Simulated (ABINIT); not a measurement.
# A GW chain in ABINIT: BAs (P6_3mc), part 3 of 3

Wanted: ground state, empty states, screening and self-energy for BAs (P6_3mc).

ABINIT 10.8.3; LDA and many-body steps on it, plane waves. Known limits of the many-body steps: not at the basis limit; no spin-orbit coupling; coarse k mesh.

So far. Step 3 (Bands along the symmetry lines): The gap is 1.102 eV, as in the run before at this level. Step 4 (Empty states on the mesh, 3×3×2 mesh, 102 bands): On this mesh the gap is 1.377 eV. The earlier step found 1.102 eV, so this mesh misses an edge.

### Step 5. Screening, 3×3×2 mesh, 94 bands, screening to 130.6 eV

The RPA dielectric matrix is built and inverted for each q.

This step: RPA screening on LDA, plane waves, norm-conserving pseudopotentials.

The input, run.abi:

```
acell 3*1.0 Angstrom
rprim 
  3.390934005812 -0.000000000003 0.000000000000
  -1.695467002904 2.936634991591 0.000000000000
  0.000000000000 0.000000000000 5.609546000000
ntypat 2
znucl 5 33
natom 4
typat 1 1 2 2
xred 
  0.333333333333 0.666666666667 0.374676000000
  0.666666666667 0.333333333333 0.874676000000
  0.333333333333 0.666666666667 0.000323000000
  0.666666666667 0.333333333333 0.500323000000
pp_dirpath "pseudos"
pseudos "B.upf, As.upf"
ecut 44
ngkpt 3 3 2
nshiftk 1
shiftk 0 0 0
kptopt 1
chksymbreak 0
istwfk *1
occopt 1
irdwfk 1
optdriver 3
nband 94
ecuteps 4.8
inclvkb 2
awtr 1
symchi 1
indata_prefix "in"
outdata_prefix "out"
tmpdata_prefix "tmp"
```

Started as:

```sh
$ OMP_NUM_THREADS=1 mpirun -n 4 abinit run.abi > log
```

Numbers of over 12 decimals in the logs are rounded to 6 here.

Log:

```text
.Version 10.8.3 of ABINIT. v10.8.2 released Aug 2026.

 Symmetries : space group P6_3 m c (#186); Bravais hP (primitive hexag.)
[... echo of the input left out ...]
== DATASET  1 ==================================================================
-   mpi_nproc: 4, omp_nthreads: 1 (-1 if OMP is not activated)

--- !DatasetInfo
iteration_state: {dtset: 1, }
dimensions: {natom: 4, nkpt: 6, mband: 94, nsppol: 1, nspinor: 1, nspden: 1, mpw: 5275, }
cutoff_energies: {ecut:  44.0, pawecutdg:  -1.0, }
electrons: {nelect:   5.20000000E+01, charge:   0.00000000E+00, occopt:   1.00000000E+00, tsmear:   1.00000000E-02, }

 SCREENING: Calculation of the susceptibility and dielectric matrices

 Based on a program developped by R.W. Godby, V. Olevano, G. Onida, and L. Reining.
 Incorporated in ABINIT by V. Olevano, G.-M. Rignanese, and M. Torrent.
.Using double precision arithmetic ; gwpc =  8

[... cell and pseudopotentials left out ...]
--------------------------------------------------------------------------------

 ==== K-mesh for the wavefunctions ====
 Number of points in the irreducible wedge :     6
[... list of points left out ...]
 Together with 12 symmetry operations and time-reversal symmetry
 yields    18 points in the full Brillouin Zone.

 ==== Q-mesh for the screening function ====
 Number of points in the irreducible wedge :     6
[... list of points left out ...]
 Together with 12 symmetry operations and time-reversal symmetry
 yields    18 points in the full Brillouin Zone.

 setmesh: FFT mesh size selected  =    27x   27x   48
          total number of points  =        34992

 vcoul_init : cutoff-mode = AUXILIARY_FUNCTION
 q-points for optical limit:   1
     1)      0.000010    0.000020    0.000030

- screening: taking advantage of time-reversal symmetry
- Maximum band index for partially occupied states nbvw = 26
- Remaining bands to be divided among processors   nbcw = 68
- Number of bands treated by each node ~17

 Number of electrons calculated from density =   52.0000; Expected =   52.0000
 average of density, n =  0.137946
 r_s =    1.2006
 omega_plasma =   35.8270 [eV]

 calculating chi0 at frequencies [eV] :
  1    0.000000E+00    0.000000E+00
  2    0.000000E+00    3.582700E+01

--------------------------------------------------------------------------------
  q-point number  1        q = ( 0.000000, 0.000000, 0.000000) [r.l.u.]
--------------------------------------------------------------------------------
[... chi0 elements left out ...]
 For q-point:  0.000010 0.000020 0.000030
  dielectric constant =  14.0787
  dielectric constant without local fields =  15.6358

  Average fulfillment of the sum rule on Im[epsilon] for q-point    1 :     33.16  [%]
[... wings left out ...]
  q-point number  2        q = ( 0.333333, 0.000000, 0.000000) [r.l.u.]
--------------------------------------------------------------------------------
[... chi0 elements left out ...]
  Average fulfillment of the sum rule on Im[epsilon] for q-point    2 :     35.50  [%]

 [... 4 further q-points ...]
```

Wall time 23 s (4 MPI ranks of Arm Neoverse V1, shared host); peak memory 1 GiB; 93 s of CPU time.

This step gave:

- ε∞ with local fields, on this mesh, along the program's q direction: 14.08
- the same without local fields: 15.64
- plasma frequency: 35.83 eV
- plane waves in the screening matrix: 197

Local fields lower ε∞ by 10 %. On a Γ-centred mesh this coarse the value itself is usually too large, while a short band sum pulls it down.

### Step 6. Self-energy, 3×3×2 mesh, 94 bands, screening to 130.6 eV

The self-energy is evaluated for the states that the input lists, and the levels follow from it, in one-shot runs by the linearised quasiparticle equation.

This step: G0W0 on LDA, plane waves, norm-conserving pseudopotentials.

run.abi: that of step 5 with these lines changed.

```diff
@@ -25,8 +25,17 @@
 irdwfk 1
-optdriver 3
+optdriver 4
 nband 94
+gwcalctyp 0
+ecutsigx 44
+symsigma 1
+nkptgw 2
+kptgw 
+  0.0000000000 0.0000000000 0.0000000000
+  0.3333333333 0.3333333333 0.0000000000
+bdgw 
+  25 29
+  24 29
 ecuteps 4.8
-inclvkb 2
-awtr 1
-symchi 1
+irdscr 1
+ppmodel 1
 indata_prefix "in"
```

Log:

```text
.Version 10.8.3 of ABINIT. v10.8.2 released Aug 2026.

 Symmetries : space group P6_3 m c (#186); Bravais hP (primitive hexag.)
[... echo of the input left out ...]
== DATASET  1 ==================================================================
-   mpi_nproc: 4, omp_nthreads: 1 (-1 if OMP is not activated)

--- !DatasetInfo
iteration_state: {dtset: 1, }
dimensions: {natom: 4, nkpt: 6, mband: 94, nsppol: 1, nspinor: 1, nspden: 1, mpw: 5275, }
cutoff_energies: {ecut:  44.0, pawecutdg:  -1.0, }
electrons: {nelect:   5.20000000E+01, charge:   0.00000000E+00, occopt:   1.00000000E+00, tsmear:   1.00000000E-02, }

 SIGMA: Calculation of the GW corrections

 Based on a program developped by R.W. Godby, V. Olevano, G. Onida, and L. Reining.
 Incorporated in ABINIT by V. Olevano, G.-M. Rignanese, and M. Torrent.
.Using double precision arithmetic ; gwpc =  8

[... cell and pseudopotentials left out ...]
--------------------------------------------------------------------------------

 ==== K-mesh for the wavefunctions ====
 Number of points in the irreducible wedge :     6
[... list of points left out ...]
 Together with 12 symmetry operations and time-reversal symmetry
 yields    18 points in the full Brillouin Zone.

 ==== Q-mesh for screening function ====
 Number of points in the irreducible wedge :     6
[... list of points left out ...]
 Together with 12 symmetry operations and time-reversal symmetry
 yields    18 points in the full Brillouin Zone.

 vcoul_init : cutoff-mode = AUXILIARY_FUNCTION
 q-points for optical limit:   1
     1)      0.000010    0.000020    0.000030
 setmesh: FFT mesh size selected  =    36x   36x   64
          total number of points  =        82944

 Number of electrons calculated from density =   52.0000; Expected =   52.0000
 average of density, n =  0.137946
 r_s =    1.2006
 omega_plasma =   35.8270 [eV]

 === KS Band Gaps ===
  >>>> For spin  1
   Minimum direct gap =   2.0288 [eV], located at k-point      :   0.0000  0.0000  0.0000
   Fundamental gap    =   1.3774 [eV], Top of valence bands at :   0.0000  0.0000  0.0000
                                       Bottom of conduction at :   0.3333  0.3333  0.0000
 SIGMA fundamental parameters:
 PLASMON POLE MODEL  1
 number of plane-waves for SigmaX                 5275
 number of plane-waves for SigmaC and W            197
 number of plane-waves for wavefunctions          5275
 number of bands                                    94
 number of independent spin polarizations            1
 number of spinorial components                      1
 number of k-points in IBZ                           6
 number of q-points in IBZ                           6
 number of symmetry operations                      12
 number of k-points in BZ                           18
 number of q-points in BZ                           18
 number of frequencies for dSigma/dE                 9
 frequency step for dSigma/dE [eV]                0.25
 number of omega for Sigma on real axis              0
 max omega for Sigma on real axis  [eV]           0.00
 zcut for avoiding poles [eV]                     0.10

 EPSILON^-1 parameters (SCR file):
 dimension of the eps^-1 matrix on file            197
 dimension of the eps^-1 matrix used               197
 number of plane-waves for wavefunctions          5275
 number of bands                                    94
 number of q-points in IBZ                           6
 number of frequencies                               2
 number of real frequencies                          1
 number of imag frequencies                          1

 matrix elements of self-energy operator (all in [eV])

 Perturbative Calculation

--- !SelfEnergy_ee
iteration_state: {dtset: 1, }
kpoint     : [   0.000,    0.000,    0.000, ]
spin       : 1
KS_gap     :    2.029
QP_gap     :    2.707
Delta_QP_KS:    0.678
data: !SigmaeeData |
     Band     E0 <VxcDFT>   SigX SigC(E0)      Z dSigC/dE  Sig(E)    E-E0       E
       25   7.671 -14.446 -15.805   1.515   0.806  -0.240 -14.320   0.126   7.797
       26   7.671 -14.446 -15.805   1.515   0.806  -0.240 -14.320   0.126   7.797
       27   9.700 -13.516  -8.127  -4.391   0.806  -0.241 -12.712   0.804  10.504
       28  10.385 -12.997  -7.858  -3.986   0.811  -0.232 -12.061   0.936  11.321
       29  10.385 -12.997  -7.858  -3.986   0.811  -0.232 -12.061   0.936  11.321

--- !SelfEnergy_ee
iteration_state: {dtset: 1, }
kpoint     : [   0.333,    0.333,    0.000, ]
spin       : 1
KS_gap     :    5.814
QP_gap     :    6.510
Delta_QP_KS:    0.696
data: !SigmaeeData |
     Band     E0 <VxcDFT>   SigX SigC(E0)      Z dSigC/dE  Sig(E)    E-E0       E
       24   3.000 -12.834 -15.443   2.461   0.795  -0.259 -12.952  -0.118   2.882
       25   3.000 -12.834 -15.443   2.461   0.795  -0.259 -12.952  -0.118   2.882
       26   3.235 -12.875 -15.439   2.398   0.796  -0.256 -13.007  -0.132   3.103
       27   9.049 -10.480  -5.915  -3.881   0.824  -0.213  -9.916   0.564   9.613
       28  13.592 -13.579  -6.965  -5.310   0.785  -0.273 -12.555   1.024  14.616
       29  13.592 -13.579  -6.965  -5.310   0.785  -0.273 -12.555   1.024  14.616

== END DATASET(S) ==============================================================
================================================================================

 -outvars: echo values of variables after computation  --------
           etotal      0.0000000000E+00
            nband          94
             nkpt           6
          spgroup         186
 [... the other variables as echoed above ...]

 Calculation completed.
```

Wall time 7.5 s (4 MPI ranks); peak memory 0.73 GiB; 29 s of CPU time.

This step gave:

* G0W0 gap on the points computed: 1.816 eV
* starting gap on the mesh: 1.377 eV
* k of the valence top: 0, 0, 0
* k of the conduction bottom: 0.3333, 0.3333, 0
* Z at the valence top: 0.806
* Z at the conduction bottom: 0.824
* least direct G0W0 gap on the computed points: 2.707 eV

The gap on the mesh goes from 1.38 eV to 1.82 eV, a correction of +0.44 eV. The start differs from the 1.10 eV found before because the two sample other k points.

Limits: finite bands, cutoff and mesh; no spin-orbit coupling; coarse k mesh. v1 is the top filled band, c1 the lowest empty one. Levels before and after the correction, in eV, zero at the valence-band top of each column:

```
           conduction bottom  valence top
Kohn-Sham               1.38         0.00
     G0W0               1.82         0.00
```

```
                           level  energy (eV)
Kohn-Sham                Γ v2-v1        0.000
Kohn-Sham                   Γ c1        2.029
Kohn-Sham                Γ c2-c3        2.714
Kohn-Sham  (0.333 0.333 0) v3-v2       -4.672
Kohn-Sham     (0.333 0.333 0) v1       -4.436
Kohn-Sham     (0.333 0.333 0) c1        1.377
Kohn-Sham  (0.333 0.333 0) c2-c3        5.921
     G0W0                Γ v2-v1        0.000
     G0W0                   Γ c1        2.707
     G0W0                Γ c2-c3        3.524
     G0W0  (0.333 0.333 0) v3-v2       -4.915
     G0W0     (0.333 0.333 0) v1       -4.694
     G0W0     (0.333 0.333 0) c1        1.816
     G0W0  (0.333 0.333 0) c2-c3        6.819
```

### Step 7. Where the time went

Times are wall times on 4 MPI ranks of Arm Neoverse V1, shared host, good to a factor of about two.

```
                          step   time  share  memory (GiB)
                  ground state   43 s   25 %          0.37
bands along the symmetry lines   66 s   38 %          0.47
      empty states on the mesh   35 s   20 %          0.33
                     screening   23 s   13 %             1
                   self-energy  7.5 s    4 %          0.73
```

### Step 8. What came out

```
LDA gap                              : 1.10 eV, indirect
G0W0 gap on the mesh                 : 1.82 eV
G0W0 gap over the zone (rigid shift) : 1.54 eV
GW settings                          : 3×3×2 mesh, 94 bands, screening to 130.6 eV, Godby-Needs plasmon pole
known limits                         : not at the basis limit; no spin-orbit coupling; coarse k mesh
```

In words: G0W0 moves the gap on the mesh from 1.38 eV to 1.82 eV (+0.44 eV), with Z of 0.81 and 0.82 at the edges. The mesh misses the band edges by 0.28 eV in all; a rigid shift gives 1.54 eV for the zone. Local fields lower the RPA ε∞ on this mesh from 15.64 to 14.08; a Γ-centred mesh this coarse tends to raise both, most where the direct gap is narrow, while a short band sum lowers them. Only 2 of the mesh's irreducible points were corrected, so a valley elsewhere could overtake. The dearest step here is «bands along the symmetry lines». Bands and cutoff are finite, so the gap is not at the basis limit. The miss can reach some tenths of an eV and take either sign; the mesh is an error of its own. In the G0W0 run levels were corrected at 2 k points alone, so a gap called «on the mesh» is the least over those, and an edge elsewhere would be missed. A denser mesh or path gives a starting gap of 1.10 eV: the GW mesh misses a band edge, so its gaps are not the fundamental one. The 3×3×2 mesh is coarse for this cell, which bears on the long-range parts of exchange and screening. The many-body steps are scalar-relativistic: spin-orbit coupling is not in them.

[Paths, hosts, dates, memory and timing lines, banners, echoed tables and standing remarks are left out of the program output.]

[Logs are printed without paths, hosts, clocks, repeated set-up lines and the standing remarks that a program may print on its own settings, such as how far it seeks lower states.]

[Runs of the session that timed out or met a known fault of the program may be left out.]

[Hosts, paths, dates, database ids (printed as entryN), source tags and the programs' standing remarks are cut or masked in the printed files.]

[G0W0 gaps are taken among the corrected bands and points alone; a level outside them can change the order at an edge.]

[Where the unnamed code stands beside ABINIT at settings called matched, ABINIT's density can come from a denser mesh and the files from another edition; pairs whose starting gaps differed by over 0.03 eV were left out, so agreement reads better than it is.]
